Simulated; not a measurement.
# HfPbO3 (Pm-3m): a soft mode frozen in, part 3 of 3

Which phase does HfPbO3 (Pm-3m) fall into along its unstable mode, and how much energy does it gain?

DFT PBEsol, scalar-relativistic, plane waves, PAW; PAW set soft_1.

So far. Step 5 (Energy along the mode, all amplitudes (two of the runs …): The lowest of the steps tried is at 0.32 Å, 23.9 meV/atom below the parent; the bottom of the well need not coincide with a step. Step 7 (The new phase in its own primitive cell): The largest force component left is 0.59 meV/Å and the pressure is 0.000 GPa, within the tolerances set. The cell now holds 14.25 Å³/atom. The relaxed cell has a = 5.833, c = 7.254 Å (conventional setting).

**8. Modes of the new phase, k-mesh 6×6×6**

A relaxed structure may still be a saddle point, so its zone-centre modes are computed. The response to a homogeneous field gives the Born charges and the dielectric tensor, and its change with displacement the Raman tensors.

Contents of input.yaml:

```yaml
crystal:
  lattice:
    - [2.9163613971, 1.6837620377, 2.4179400631]
    - [-2.9163613971, 1.6837620377, 2.4179400631]
    - [0.0, -3.3675240753, 2.4179400631]
  atoms:
    - { symbol: Hf, position: [0.4843397694, 0.4843397694, 0.4843397694] }
    - { symbol: Pb, position: [0.0338179414, 0.0338179414, 0.0338179414] }
    - { symbol: O, position: [0.4462182685, 0.4462182685, 0.9701384663] }
    - { symbol: O, position: [0.9701384663, 0.4462182685, 0.4462182685] }
    - { symbol: O, position: [0.4462182685, 0.9701384663, 0.4462182685] }
kpoints:
  mp_grid: { grid: [6, 6, 6] }
hamiltonian:
  xc: pbesol
  pseudopotentials: { kind: paw, paw: { folder: soft_1 }, xc_functional: pbe }
scf:
  occupations: { method: fixed }
output:
  eigenvalues: true
phonons:
  method: dfpt
  dielectric: true
  rigid_motions: translations
  raman: true
```

Started as:

```console
$ dft run input.yaml --threads 4 --pin off --max-ram 10240MiB --backend cpu --events-out ev --progress --plain --runs-dir out
```

Numbers of over 12 decimals in the logs are rounded to 6 here.

Output:

```text
[...]
Crystal: 5 atoms, lattice volume = 71.239 Å³
Basis set: ecut = 420 eV, 1359 PW (Γ), exchange–correlation on 60×60×60 points (8 copies of the dense FFT grid, shifted against one another)
Bands: 35, of which v1, the nominal top of the filled ones, is band 29 counted from 1 (28 counted from 0)
Symmetry: 6 space group operations
k-points: 112 of 216 (irreducible under 1 space group operation, time reversal used)
[...]
SCF iter   1: F=—  HF=-29046.832225 eV  |F-HF|=—  |Δ(HF+E_count)|=         —  Δρ=9.10e-2  dr2=8.76e0  ethr=3.10e-3  ⟨swp⟩=4.8  Hψ=12525  notcnv=0  defer=379
[...]
SCF iter  12: F=-29043.658592 eV  HF=-29043.658592 eV  |F-HF|=2.91e-11  |Δ(HF+E_count)|=  5.82e-11  Δρ=3.09e-7  dr2=6.75e-11  ethr=1.00e-12  ⟨swp⟩=13.0  Hψ=30410  notcnv=0
SCF 1 converged in 12 iterations: F = -29043.658592 eV  dr2 = 6.75e-11
[...]
NSCF: frozen V_eff on 6 k-points
[...]
Bands: 30, of which v1, the nominal top of the filled ones, is band 29 counted from 1 (28 counted from 0)
k-points: 110
[...]
Eigensolver: Dense (110 Hₖ)
SCF iter   1: F=—  HF=-29043.637194 eV  |F-HF|=—  |Δ(HF+E_count)|=         —  Δρ=3.43e-4  dr2=1.45e-5  ethr=1.00e-1
[...]
SCF iter   7: F=-29043.637191 eV  HF=-29043.637191 eV  |F-HF|=2.55e-11  |Δ(HF+E_count)|=  1.46e-11  Δρ=1.91e-7  dr2=3.73e-11  ethr=1.00e-12
SCF 1 converged in 7 iterations: F = -29043.637191 eV  dr2 = 3.73e-11
[...]
WARN: field response: ε∞ stands inside a basis, on 10×10×10 points; the force constants stand on the 6×6×6 k-mesh, whose period is 12.93 times the interband length at k = (0.0000, 0.0000, -0.5000), direct gap 2.976 eV, under 14: take them and everything formed from them as unconverged, and compare with a denser kpoints.mp_grid
SCF converged after 12 iterations
Free energy (F): -29043.658592 eV
[...]
Internal energy: -29043.658592 eV  (E = F + TS)
E sigma→0 (E₀):  -29043.658592 eV
Fermi energy:    10.691578 eV
[...]
--- Band table (eV; the first three rows and the last of 112) ---
  k-point 0: bands = [... 25 lower, 9.6285, 9.6541, 9.9715, 9.9715, 14.9499, 14.9499, 15.3151, 16.8286, ... 2 higher]
  k-point 1: bands = [... 25 lower, 9.4777, 9.4942, 9.8868, 9.9711, 15.0211, 15.3920, 15.4482, 16.0268, ... 2 higher]
  k-point 2: bands = [... 25 lower, 9.2250, 9.6326, 9.9921, 10.1829, 14.4723, 15.1505, 16.0535, 16.0851, ... 2 higher]
  k-point 111: bands = [... 25 lower, 7.4886, 10.3590, 10.3590, 10.5519, 16.9284, 16.9284, 17.1684, 17.9028, ... 2 higher]
[...]
k mesh reduced under 1 symmetry operation, with k and −k counted as one. Each operation leaves every solved perturbation unchanged. A smaller set is not considered because the run solves the response to a homogeneous field
  ASR residual: 1.565e-4 → 0.000e0 eV/Å²; symmetrization residual: 1.245e-5 eV/Å²
  ASR residual per site (eV/Å²): 8.20e-5 1.57e-4 4.44e-5 4.20e-5 4.20e-5
[...]
ε∞ (high-frequency dielectric tensor):
        5.980207    -0.000000     0.000000
       -0.000000     5.980207    -0.000000
        0.000000    -0.000000     5.764441
  ε⁰ (static dielectric tensor: ions relaxed, cell fixed):
       61.806819    -0.000000     0.000000
       -0.000000    61.806819    -0.000000
        0.000000    -0.000000    24.034022
  ε⁰ − ε∞ (ionic part):
       55.826611    -0.000000     0.000000
       -0.000000    55.826611    -0.000000
        0.000000    -0.000000    18.269581
[...]
Born effective charges Z* (e; rows j = field, columns β = displacement):
    site 0:
         5.69366   -0.00000    0.00000
        -0.00000    5.69366   -0.00000
         0.00000   -0.00000    5.33392
    site 1:
         3.39594   -0.00000    0.00000
        -0.00000    3.39594   -0.00000
         0.00000   -0.00000    3.35918
    site 2:
        -2.06123   -0.00000    0.00000
        -0.00000   -3.99850    0.80573
         0.00000    0.84571   -2.89770
    site 3:
        -3.51418   -0.83886   -0.69778
        -0.83886   -2.54555   -0.40286
        -0.73241   -0.42285   -2.89770
    site 4:
        -3.51418    0.83886    0.69778
         0.83886   -2.54555   -0.40286
         0.73241   -0.42285   -2.89770
  Z* charge neutrality: 1.921e-3 e pre-enforcement
[...]
optical modes at Γ without the LO–TO term, one row a degenerate level:
      ω (cm⁻¹)  modes    IR ((D/Å)²/amu)  static Raman (Å⁴/amu)  depolarisation
         72.00      2            11.4808                11.4737           0.750
        117.99      1             0.5893                40.1782           0.001
        166.45      1             0.0000                 0.0000               —
        189.31      2            47.3035                 9.0340           0.750
        244.41      1            31.7104               122.1752           0.019
        267.51      2             4.0651                25.8856           0.750
        528.22      2            38.4523                45.3024           0.750
        570.36      1            12.0526                76.0824           0.335
  optical modes at Γ + LO–TO along q̂ = [1.0000, 0.0000, 0.0000]:
      ω (cm⁻¹)  modes    IR ((D/Å)²/amu)  static Raman (Å⁴/amu)  depolarisation
         72.00      1             5.7404                 5.7369           0.750
         99.52      1             0.1359                 2.8965           0.750
        117.99      1             0.5893                40.1782           0.001
        166.45      1             0.0000                 0.0000               —
        189.31      1            23.6517                 4.5170           0.750
        244.41      1            31.7104               122.1752           0.019
        260.39      1             0.2362                16.6295           0.750
        267.51      1             2.0326                12.9428           0.750
        361.54      1             8.9722                 3.8115           0.750
        528.22      1            19.2262                22.6512           0.750
        570.36      1            12.0526                76.0824           0.335
        660.88      1            41.3066                20.4404           0.750
  optical modes at Γ + LO–TO along q̂ = [0.0000, 1.0000, 0.0000]:
      ω (cm⁻¹)  modes    IR ((D/Å)²/amu)  static Raman (Å⁴/amu)  depolarisation
         72.00      1             5.7404                 5.7369           0.750
         99.52      1             0.1359                 2.8965           0.750
        117.99      1             0.5893                40.1782           0.001
        166.45      1             0.0000                 0.0000               —
        189.31      1            23.6517                 4.5170           0.750
        244.41      1            31.7104               122.1752           0.019
        260.39      1             0.2362                16.6295           0.750
        267.51      1             2.0326                12.9428           0.750
        361.54      1             8.9722                 3.8115           0.750
        528.22      1            19.2262                22.6512           0.750
        570.36      1            12.0526                76.0824           0.335
        660.88      1            41.3066                20.4404           0.750
  optical modes at Γ + LO–TO along q̂ = [0.0000, 0.0000, 1.0000]:
      ω (cm⁻¹)  modes    IR ((D/Å)²/amu)  static Raman (Å⁴/amu)  depolarisation
         72.00      2            11.4808                11.4737           0.750
        120.64      1             0.0248                25.9452           0.008
        166.45      1             0.0000                 0.0000               —
        189.31      2            47.3035                 9.0340           0.750
        267.51      2             4.0651                25.8856           0.750
        420.81      1            12.9004                33.3650           0.017
        528.22      2            38.4523                45.3024           0.750
        661.58      1            31.4271                88.7396           0.262
```

It took 11 min on 4 threads of Arm Neoverse V1, shared host; peak memory 2.5 GiB; 45 min of CPU time.

This step gave:

- sum-rule residual before enforcement: 1.57e-4 eV/Å²
- miss of the charge sum rule: 0.001921 e
- estimated error of the dielectric tensor: 0.01642
- estimated error of the Born charges: 0.02793 e
- point group: 3m
- highest optical mode at the zone centre (no LO-TO term): 570.4 cm⁻¹
- lowest optical zone-centre mode: 72 cm⁻¹
- mean high-frequency dielectric constant: 5.908
- largest Born charge (third of the trace): 5.574 e
- mean static dielectric constant: 49.22
- top of the zone-centre spectrum with the field: 661.6 cm⁻¹

Without the LO-TO term. Patterns of degenerate modes are one choice out of their space. Modes at Γ, with each element's share of the kinetic energy:

| mode | frequency (cm⁻¹) | symmetry | Hf % | Pb % | O % |
| --- | --- | --- | --- | --- | --- |
| 1 | 0.0 | acoustic | 41 | 48 | 11 |
| 2 | 0.0 | acoustic | 41 | 48 | 11 |
| 3 | 0.0 | acoustic | 41 | 48 | 11 |
| 4 | 72.0 | E | 28 | 50 | 22 |
| 5 | 72.0 | E | 28 | 50 | 22 |
| 6 | 118.0 | A1 | 45 | 51 | 4 |
| 7 | 166.4 | A2 | 0 | 0 | 100 |
| 8 | 189.3 | E | 29 | 2 | 69 |
| 9 | 189.3 | E | 29 | 2 | 69 |
| 10 | 244.4 | A1 | 12 | 1 | 87 |
| 11 | 267.5 | E | 0 | 0 | 100 |
| 12 | 267.5 | E | 0 | 0 | 100 |
| 13 | 528.2 | E | 2 | 0 | 98 |
| 14 | 528.2 | E | 2 | 0 | 98 |
| 15 | 570.4 | A1 | 2 | 0 | 98 |

Displacements in mode 4 (72.0 cm⁻¹), the largest set to 1:
```
Hf1 -0.43 -0.44  0.00
Pb2  0.54  0.55  0.00
O3  -0.92 -0.55  0.04
O4  -0.47 -0.68 -0.06
O5  -0.80 -1.00  0.01
```

Displacements in mode 11 (267.5 cm⁻¹), the largest set to 1:
```
Hf1  0.00 -0.01  0.00
Pb2  0.00 -0.02  0.00
O3  -0.01  0.73  1.00
O4   0.52 -0.15 -0.52
O5  -0.51 -0.17 -0.48
```

Optical modes at the zone centre, without and with the macroscopic field of the longitudinal modes; each column is sorted by frequency, so a row need not hold one and the same mode. Modes with and without the field, by row:

| rank among optical modes | no field (cm⁻¹) | q along (1, 0, 0) (cm⁻¹) | q along (0, 0, 1) (cm⁻¹) |
| --- | --- | --- | --- |
| 1 | 72 | 72 | 72 |
| 2 | 72 | 99.5 | 72 |
| 3 | 118 | 118 | 120.6 |
| 4 | 166.4 | 166.4 | 166.4 |
| 5 | 189.3 | 189.3 | 189.3 |
| 6 | 189.3 | 244.4 | 189.3 |
| 7 | 244.4 | 260.4 | 267.5 |
| 8 | 267.5 | 267.5 | 267.5 |
| 9 | 267.5 | 361.5 | 420.8 |
| 10 | 528.2 | 528.2 | 528.2 |
| 11 | 528.2 | 570.4 | 528.2 |
| 12 | 570.4 | 660.9 | 661.6 |

Born charge (rows field, columns displacement) (e), principal values of the symmetric part by kind of site:

| atom | atoms with these values | low | middle | high | mean |
| --- | --- | --- | --- | --- | --- |
| Hf1 | 1 | 5.33 | 5.69 | 5.69 | 5.57 |
| Pb2 | 1 | 3.36 | 3.40 | 3.40 | 3.38 |
| O3 | 3 | -4.44 | -2.46 | -2.06 | -2.99 |

In full for Pb2:

```
3.40 0.00 0.00
0.00 3.40 0.00
0.00 0.00 3.36
```

High-frequency dielectric tensor:

```
5.98 0.00 0.00
0.00 5.98 0.00
0.00 0.00 5.76
```

Static dielectric tensor (ions relaxed, fixed cell):

```
61.81  0.00  0.00
 0.00 61.81  0.00
 0.00  0.00 24.03
```

Transverse modes. Infrared lines, with heights relative to the strongest:

| position (cm⁻¹) | label | relative intensity |
| --- | --- | --- |
| 72 | E | 24 |
| 118 | A1 | 1.2 |
| 166 | A2 | 0.0 |
| 189 | E | 100 |
| 244 | A1 | 67 |
| 268 | E | 8.6 |
| 528 | E | 81 |
| 570 | A1 | 25 |

Activity x (w_L - w)^4 (n + 1)/w, 532 nm, 300 K; modes without the macroscopic field alone. Raman lines, with heights relative to the strongest:

| position (cm⁻¹) | label | relative intensity |
| --- | --- | --- |
| 72 | E | 70 |
| 118 | A1 | 100 |
| 166 | A2 | 0.0 |
| 189 | E | 10 |
| 244 | A1 | 89 |
| 268 | E | 16 |
| 528 | E | 11 |
| 570 | A1 | 16 |

Before it was imposed, the acoustic sum rule was missed by 1.6e-4 eV/Å² and the charge sum rule by 0.0019 e. Small misses are needed for a sound result but don't prove that mesh and cutoff are converged. The lowest optical mode is real, 72.0 cm⁻¹.

The log warns of the k mesh: “the force constants stand on the 6×6×6 k-mesh, whose period is 12.93 times the interband length at k = (0.0000, 0.0000, -0.5000), direct gap 2.976 eV, under 14: take them and everything formed from them as unconverged”.

**9. Results**

```
unstable mode of the parent                                                      : q = (0, 0, 0), 119i cm⁻¹
depth at the lowest point sampled                                                : 23.9 meV/atom
largest atomic shift at that point                                               : 0.32 Å
space group reached (within 0.01 Å)                                              : R3m
energy gained over the parent (first relaxation, on the mesh of the frozen mode) : 37.5 meV/atom
volume per atom, phase reached                                                   : 14.2 Å³
gap on the k-mesh, phase reached                                                 : 2.98 eV
lowest optical zone-centre mode, phase reached                                   : 72.0 cm⁻¹
highest optical mode at the zone centre (no LO-TO term), phase reached           : 570 cm⁻¹
```

In words: Along this mode the structure falls into R3m, 37.5 meV/atom below the parent. At the parent's cell the well is 23.90 meV/atom deep on the steps tried, with its lowest point at a shift of 0.32 Å. Relaxing atoms and cell changes the gain by +13.60 meV/atom against the lowest step (energies at zero smearing). The new phase has no imaginary mode at the zone centre of its cell; other wavevectors were not checked. Of the 3 patterns followed to their end from this parent, this one reaches the lowest energy. Each path keeps the symmetry of its pattern, so a lower phase may lie along a pattern not tried. With the field response the log warns that the k mesh is coarse for the force constants too, so the frequencies may not be converged. Spin-orbit coupling is left out, which can matter for the heavy elements here. The PAW files were made for PBE and serve the other functionals too.

[Logs are printed without paths, hosts, clocks, repeated set-up lines and the standing remarks that a program may print on its own settings, such as how far it seeks lower states.]

[Hosts, paths, dates, database ids (printed as entryN), source tags and the programs' standing remarks are cut or masked in the printed files.]
